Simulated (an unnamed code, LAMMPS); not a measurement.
# Glassy 67P2O5-33BaO (mol %) (128 atoms): cost and accuracy of settings

One fixed geometry of glassy 67P2O5-33BaO (mol %) (128 atoms) is solved on a ladder of settings. A setting counts as converged where the r.m.s. difference of forces stays under 1 % of the r.m.s. force.

Method: Kohn-Sham DFT, PBE, PAW (set soft_2), plane waves, in the unnamed code.

Report form: the programs' logs are mostly left out.

## Step 1: The starting structure

The cell holds 128 atoms: 32 P, 8 Ba and 88 O. Cell: a = 12.435 Å, b = 12.435 Å, c = 12.435 Å, α = 90.0°, β = 90.0°, γ = 90.0°. 128 atoms (32 P, 8 Ba, 88 O) placed at random at 3.04 g/cm³, melted at 4000 K for 10 ps at fixed volume with the Morse and Coulomb pair potential with partial charges (Pedone, Malavasi, Menziani, Cormack and Segre, J. Phys. Chem. B 110, 11780 (2006)). Quenched from 4000 K to 300 K at 200 K/ps and fixed volume, held 10 ps at zero pressure, then minimised at fixed cell.

Limits known from the start: The quench rate of 200 K/ps is many orders above laboratory rates, so the cell is likely richer in defects and strain than a real sample. The starting topology of bonds comes from the classical model, and needn't be the one that DFT or experiment would give. Only the Γ point is sampled in the main run, in a cell whose shortest periodic width is 12 Å. No spin–orbit coupling is included, so levels derived from the heavy atoms are approximate.

## Step 2: Making the structure

A classical potential supplies the starting structure, since it reaches far longer times than DFT.

This step: classical MD, Morse and Coulomb pair potential with partial charges (Pedone, Malavasi, Menziani, Cormack and Segre, J. Phys. Chem. B 110, 11780 (2006)) (LAMMPS 22 Jul 2025 - Update 4).

The input, in.lmp:

```
# melt-quench of P32Ba8O88
units metal
atom_style charge
boundary p p p
region box block 0 12.4139 0 12.4139 0 12.4139
create_box 3 box
mass 1 30.9738   # P
mass 2 137.3270   # Ba
mass 3 15.9990   # O
create_atoms 1 random 32 366774 NULL overlap 1.5 maxtry 2000
create_atoms 2 random 8 366781 NULL overlap 1.5 maxtry 2000
create_atoms 3 random 88 366788 NULL overlap 1.5 maxtry 2000
pair_style hybrid/overlay pedone 5.5 coul/long 8.0
pair_coeff * * coul/long
pair_coeff 1 3 pedone 0.831326 2.585833 1.800790 1   # P-O
pair_coeff 2 3 pedone 0.065011 1.547596 3.393410 5   # Ba-O
pair_coeff 3 3 pedone 0.042395 1.379316 3.618701 22   # O-O
set type 1 charge 3
set type 2 charge 1.2
set type 3 charge -1.2
kspace_style pppm 1.0e-4
neigh_modify delay 0 every 1 check yes
thermo_style custom step time temp pe press density
thermo_modify norm yes
timestep 0.002
thermo 100
min_style cg
minimize 1e-4 1e-4 200 2000
reset_timestep 0
velocity all create 4000 366775 mom yes dist gaussian
fix lim all nve/limit 0.05
fix lan all langevin 4000 4000 0.2 366776 zero yes
thermo 500
run 1000 post no
# [... 10 lines left out ...]
thermo 1666
fix md all npt temp 300 300 0.2 iso 0 0 2
run 5000 post no
unfix md
thermo 100
min_style cg
minimize 0 1e-3 2000 20000
write_dump all custom glass.dump id type xs ys zs modify sort id
```

Started as:

```bash
lmp -in in.lmp -log none -nocite
```

## Step 3: Plane-wave single point

The first run fixes the reference, at a cutoff of 420 eV.

The input, input.yaml:

```yaml
crystal:
  lattice:
    - [12.43542, 0.0, 0.0]
    - [0.0, 12.43542, 0.0]
    - [0.0, 0.0, 12.43542]
  atoms:
    - { symbol: P, position: [0.58993, 0.35926, 0.61681] }
    - { symbol: P, position: [0.72448, 0.64306, 0.73917] }
    - { symbol: P, position: [0.21109, 0.76, 0.97239] }
    - { symbol: P, position: [0.81384, 0.27834, 0.55008] }
    - { symbol: P, position: [0.67001, 0.7095, 0.40284] }
    - { symbol: P, position: [0.46846, 0.84112, 0.66132] }
    - { symbol: P, position: [0.55015, 0.14557, 0.17227] }
    - { symbol: P, position: [0.2308, 0.30454, 0.4285] }
    - { symbol: P, position: [0.26676, 0.91118, 0.53282] }
    - { symbol: P, position: [0.03896, 0.82694, 0.58028] }
    - { symbol: P, position: [0.09984, 0.50844, 0.74545] }
    - { symbol: P, position: [0.98541, 0.444, 0.95564] }
    - { symbol: P, position: [0.18797, 0.54268, 0.08808] }
    - { symbol: P, position: [0.41582, 0.18961, 0.56158] }
    - { symbol: P, position: [0.36363, 0.86803, 0.30473] }
    - { symbol: P, position: [0.93113, 0.20247, 0.94074] }
    - { symbol: P, position: [0.42495, 0.69982, 0.85502] }
    - { symbol: P, position: [0.23823, 0.97486, 0.1133] }
    - { symbol: P, position: [0.04314, 0.77379, 0.32483] }
    - { symbol: P, position: [0.29912, 0.54305, 0.48276] }
    - { symbol: P, position: [0.31115, 0.20014, 0.20797] }
    - { symbol: P, position: [0.81247, 0.88578, 0.15541] }
    - { symbol: P, position: [0.29174, 0.33585, 0.9986] }
    - { symbol: P, position: [0.88485, 0.57996, 0.35618] }
    - { symbol: P, position: [0.9973, 0.0429, 0.11999] }
    - { symbol: P, position: [0.36561, 0.62607, 0.25596] }
    - { symbol: P, position: [0.52836, 0.60586, 0.57816] }
    - { symbol: P, position: [0.06674, 0.4253, 0.26978] }
    - { symbol: P, position: [0.00966, 0.80313, 0.83526] }
    - { symbol: P, position: [0.92606, 0.60086, 0.59807] }
    - { symbol: P, position: [0.58242, 0.92378, 0.06248] }
    - { symbol: P, position: [0.53017, 0.44989, 0.24039] }
    [... 90 atom lines left out ...]
    - { symbol: O, position: [0.9064, 0.55597, 0.48583] }
    - { symbol: O, position: [0.5995, 0.33446, 0.73418] }
    - { symbol: O, position: [0.62261, 0.63109, 0.66632] }
    - { symbol: O, position: [0.42971, 0.16176, 0.20409] }
    - { symbol: O, position: [0.81251, 0.20972, 0.96223] }
    - { symbol: O, position: [0.47067, 0.56271, 0.24196] }
kpoints:
  mp_grid: { grid: [1, 1, 1] }
hamiltonian:
  xc: pbe
scf:
  occupations: { method: fixed }
output:
  forces: true
  stress: true
  populations: true
  dos:
    method: { smearing: { sigma: 0.1 } }
    de: 0.1
    projected: { site_lists: { Ba: [Ba], O: [O], P: [P] } }
  eigenvalues: true
  write_density: true
  write_potential: true
  volumetric_format: npy
```

Started as:

```bash
dft run input.yaml --threads 8 --pin off --max-ram 15872MiB --backend cpu --events-out ev --progress --plain --runs-dir out
```

Elapsed: 32 s, on 8 threads of Arm Neoverse V2, shared host; peak memory 2.9 GiB; 4 min of CPU time.

The program notes that the exchange-correlation potential is rough where the density is thin.

Read from the output:

| Property | Result |
| --- | --- |
| free energy | -121753.5339 eV |
| free energy per atom | -951.1995 eV/atom |
| SCF cycles | 11 |
| pressure | 1.441 GPa |
| r.m.s. force component | 1.347 eV/Å |
| longest force | 6.096 eV/Å |
| Fermi energy | 5.034 eV |
| gap (highest filled to lowest empty level) | 1.341 eV |
| spilling of the projection | 0.0179 |

The r.m.s. force component of 1.3 eV/Å and the pressure of 1.4 GPa set the scale for the differences below.

## Step 4: Dispersion D4

Semilocal functionals miss long-range dispersion, so a term for it is added. Such a term doesn't depend on the density, so the levels stay.

This step: Kohn-Sham DFT, PBE+D4, PAW (set soft_2), plane waves (unnamed code).

input.yaml, the sections that differ from step 3:

```yaml
hamiltonian:
  xc: pbe
  dispersion: d4
output:
  forces: true
  stress: true
  populations: true
  dos:
    method: { smearing: { sigma: 0.08 } }
    de: 0.1
    projected: { site_lists: { Ba: [Ba], O: [O], P: [P] } }
  eigenvalues: true
# crystal, kpoints, scf: as in step 3
```

Wall time 28 s (8 threads); peak memory 2.9 GiB; 3.6 min of CPU time.

The program notes that the dispersion model switches parameters near this geometry.

Forces differ from the reference by 23 meV/Å r.m.s., 1.7 % of their size; the pressure by -1.7 GPa. The program warns that the dispersion model switches parameters near this geometry, so part of the change in forces and pressure may be an artefact.

## Step 5: Own harder PAW set (930 eV)

Another set of potentials is tried, to see how much of the result hangs on them. Both sets freeze the same number of core electrons. Besides, the cutoff goes from 420 to 930 eV.

This step: Kohn-Sham DFT, PBE, PAW (dft set), plane waves (unnamed code).

input.yaml, the sections that differ from step 4:

```yaml
hamiltonian:
  xc: pbe
  pseudopotentials: { kind: paw, source: dft }
output:
  forces: true
  stress: true
  populations: intrinsic
  dos:
    method: { smearing: { sigma: 0.1 } }
    de: 0.1
    projected: { site_lists: { Ba: [Ba], O: [O], P: [P] } }
  eigenvalues: true
# crystal, kpoints, scf: as in step 4
```

Elapsed: 80 s, on 8 threads; peak memory 8.7 GiB; 10 min of CPU time.

Keys that differ from the reference: hamiltonian.pseudopotentials.kind = "paw" and hamiltonian.pseudopotentials.source = "dft".

Forces differ from the reference by 7.4 meV/Å r.m.s., 0.55 % of their size; the pressure by -0.022 GPa and the gap by -0.010 eV. It took 80 s and 13 cycles; the reference's time can't be set against it, since the two runs asked for unlike analyses.

## Step 6: Functional BLYP

BLYP pairs Becke exchange with LYP correlation, a common choice for molecules and liquids; it tends to underbind solids.

This step: Kohn-Sham DFT, BLYP, PAW (set soft_2), plane waves (unnamed code).

input.yaml, the sections that differ from step 5:

```yaml
hamiltonian:
  xc: blyp
output:
  forces: true
  stress: true
  populations: true
  dos:
    method: { smearing: { sigma: 0.15 } }
    de: 0.1
    projected: { site_lists: { Ba: [Ba], O: [O], P: [P] } }
  eigenvalues: true
# crystal, kpoints, scf: as in step 5
```

Run time: 27 s. Hardware: 8 threads; peak memory 2.9 GiB; 3.4 min of CPU time.

Forces differ from the reference by 41 meV/Å r.m.s., 3.0 % of their size; the pressure by +1.5 GPa and the gap by +0.044 eV.

## Step 7: K-mesh 2×2×2

Large cells are often run on few k-points; this run checks whether the reference had enough.

This step: Kohn-Sham DFT, PBE, PAW (set soft_2), plane waves (unnamed code).

input.yaml, the sections that differ from step 6:

```yaml
kpoints:
  mp_grid: { grid: [2, 2, 2] }
hamiltonian:
  xc: pbe
output:
  forces: true
  stress: true
  populations: true
  dos:
    method: { smearing: { sigma: 0.1 } }
    de: 0.1
    projected: { site_lists: { Ba: [Ba], O: [O], P: [P] } }
  eigenvalues: true
# crystal, scf: as in step 6
```

Run time: 4.4 min. Hardware: 8 threads; peak memory 12 GiB.

The program notes that it cut back its work space to fit the memory limit.

Forces differ from the reference by 2.1 meV/Å r.m.s., 0.15 % of their size, well within a tolerance of 1 %; the energy by -0.33 meV/atom. It took 4.4 min and 11 cycles; the reference's time can't be set against it, since the two runs asked for unlike analyses.

## Step 8: Cost against change

Differences are against the plane-wave reference (Kohn-Sham DFT, PBE, PAW (set soft_2), plane waves), whose r.m.s. force component is 1.35 eV/Å. Energies are set beside the reference only for runs with its functional, potentials and electron count. Times are for 8 threads of Arm Neoverse V2, shared host. The reference's time includes grids, which some other runs skip.

```tsv
run	Δ force, r.m.s. (meV/Å)	share of r.m.s. force (%)	Δ energy (meV/atom)	Δ pressure (GPa)	Δ gap (eV)	cycles	time	host memory (GiB)
reference	-	-	-	-	-	11	32 s	2.9
dispersion D4 ‡	23.1	1.72	-	-1.69	0	11	28 s	2.9
own harder PAW set (930 eV)	7.43	0.552	-	-0.0216	-0.0104	13	80 s	8.7
functional BLYP	40.6	3.01	-	1.51	0.044	11	27 s	2.9
k-mesh 2×2×2	2.07	0.153	-0.334	0.0057	0.0013	11	4.4 min	12
```

‡ The program warns that the dispersion model switches parameters near this geometry, so part of these differences may be an artefact.

## Step 9: What the reference run shows

With the settings judged, the reference run is read for its physics.

Neighbours are counted within 2.11 Å (O-P), 3.29 Å (O-Ba).

Length of the force by element and coordination:

```tsv
element	coordination	atoms	mean length of the force (eV/Å)	spread	least	most
Ba	all	8	1.11	0.373	0.574	1.74
Ba	5	5	1.08	0.290	0.601	1.46
Ba	6	2	1.45	0.285	1.17	1.74
Ba	7	1	0.574	0	0.574	0.574
O	all	88	1.68	0.951	0.322	5.28
O	1	12	0.930	0.265	0.470	1.42
O	2	64	1.81	0.964	0.528	5.28
O	3	10	1.38	0.589	0.322	2.38
O	4	2	3.51	0.436	3.08	3.95
P	all	32	3.09	1.29	1.05	6.10
P	4	26	3.19	1.31	1.31	6.10
P	5	6	2.64	1.10	1.05	4.31
```

Density of states as counts of states in windows of 1 eV (from the Fermi level), total and the larger projections:

```tsv
from (eV)	to (eV)	total	O p	P p	O s	Ba p
-18	-17	13.4	0.5	2.7	9.9	0.0
-17	-16	3.1	1.2	0.4	1.1	0.0
-16	-15	7.0	3.9	0.9	1.0	0.0
-15	-14	9.7	5.6	1.4	1.2	0.2
-14	-13	29.1	8.0	2.2	1.2	16.2
-13	-12	46.8	11.9	3.7	1.1	28.8
-12	-11	26.2	17.1	6.3	0.7	1.1
-11	-10	7.4	5.1	1.8	0.2	0.0
-10	-9	8.4	6.1	1.2	0.7	0.0
-9	-8	7.0	5.3	0.8	0.6	0.0
-8	-7	47.8	37.8	4.0	4.1	0.2
-7	-6	64.4	52.9	4.2	4.6	0.3
-6	-5	66.0	56.5	3.1	3.6	0.2
-5	-4	60.8	54.0	2.5	2.2	0.2
-4	-3	68.2	62.1	2.6	1.4	0.2
-3	-2	70.8	66.1	2.0	0.7	0.1
-2	-1	34.3	32.3	0.9	0.2	0.0
-1	0	17.6	16.9	0.2	0.1	0.0
0	1	2.5	2.4	0.0	0.0	0.0
1	2	4.0	0.6	0.6	0.8	0.0
2	3	10.8	1.1	1.2	1.4	0.0
3	4	25.3	1.8	3.4	2.1	0.0
4	5	42.6	2.7	6.6	2.8	0.0
```

With fixed occupations the program's Fermi level is the highest filled level; weight inside the gap is the broadening of levels at its edges.

Between -26 and -18 eV lie 161 more states.

The levels nearest the highest filled one (over half full), pooled over k-points and spins:

```tsv
level less the highest filled one (eV)	occupation
-0.656	2
-0.619	2
-0.581	2
-0.38	2
-0.0492	2
0	2
1.34	0
1.66	0
2.16	0
2.33	0
2.56	0
2.62	0
```

Electrostatic potential energy in the ab plane at fractional z = 0.204, with atoms of P and Ba and O within 0.2 Å of it. With pseudopotentials it is smooth inside the atoms' cores, unlike the true potential.

Ten even steps from '0' (-39 eV) to '9' (12 eV), each cell a mean:
```
99999987755689999999999999988899999
99999988600168999999999999864578999
88999999731378899999999998731268999
88999999988888899999999999864578999
99999999999988999999999999988899999
99999999999988999999999999999999999
99999999999888899999999999999999999
99999999998765789999999999999999999
99999999986411478999999999999999999
99999999862233565689999999999999999
99986688886777852378999999999999999
98840038999999986656789999999999999
87640048999999987200468999999999999
86556789999999866300468998888899999
23578899999998302666789987544578996
00589999999998425899999874100147872
45899999988889999999999873100137896
99999998864357899999999885211258899
99999998610004667877789988766788999
99999998610002001420257899888899999
47999996313355102300047999999999974
04899983004888877642478999999999840
47899996447999999887889999999999974
88899988888999999999999999999999988
```
Columns run along a (12.4 Å; values clipped at the 3rd and 97th percentile), rows up along b (12.4 Å). Atoms in or near the plane, at fractional coordinates: P at (0.31, 0.20), Ba at (0.79, 0.31), O at (0.25, 0.10), O at (0.29, 0.92), O at (0.01, 0.35), O at (0.14, 0.50), O at (0.43, 0.16).

Valence density in the ab plane at fractional z = 0.204, with atoms of P and Ba and O within 0.2 Å of it. It is the smooth field of the valence electrons, not physical close to the nuclei.

Ten steps, logarithmic in the rise over the least value, from '0' (0.0 e/Å³) to '9' (6.8 e/Å³), each cell a mean:
```
22111113467631000112210001344322222
33211013689863111100000013466532212
55421012578753111110000013466542124
55421001234432111110000012344432123
33211100011122211000000001123443112
11112211001233310000111110123443111
00112221001233310000122210011221100
00011211123343321000111110000000000
00000111356654433321000000000000000
00012212467764567642000000112210000
00246643356543468753111000234431000
12479974222211245554433111234432000
23478974100001234445665310123321001
45555532000013566545665311122210123
87643210000125898644443223455431246
99742000000125787532111135666653358
87521000122222343210000135655653246
33210001234433222111111124666642112
10000001343345665333343322344321001
32100013454357998644565421111000123
75310136776556898644565421000001367
97410148997433454444443210000002479
75311136775311111234431000000001357
43211123443210000123321000111111234
```
Columns run along a (12.4 Å), rows up along b (12.4 Å). Atoms in or near the plane, at fractional coordinates: P at (0.31, 0.20), Ba at (0.79, 0.31), O at (0.25, 0.10), O at (0.29, 0.92), O at (0.01, 0.35), O at (0.14, 0.50), O at (0.43, 0.16).

(Part 1 of 2 ends here.)

[Logs are printed without paths, hosts, clocks, repeated set-up lines and the standing remarks that a program may print on its own settings, such as how far it seeks lower states.]

[Hosts, paths, dates, database ids (printed as entryN), source tags and the programs' standing remarks are cut or masked in the printed files.]
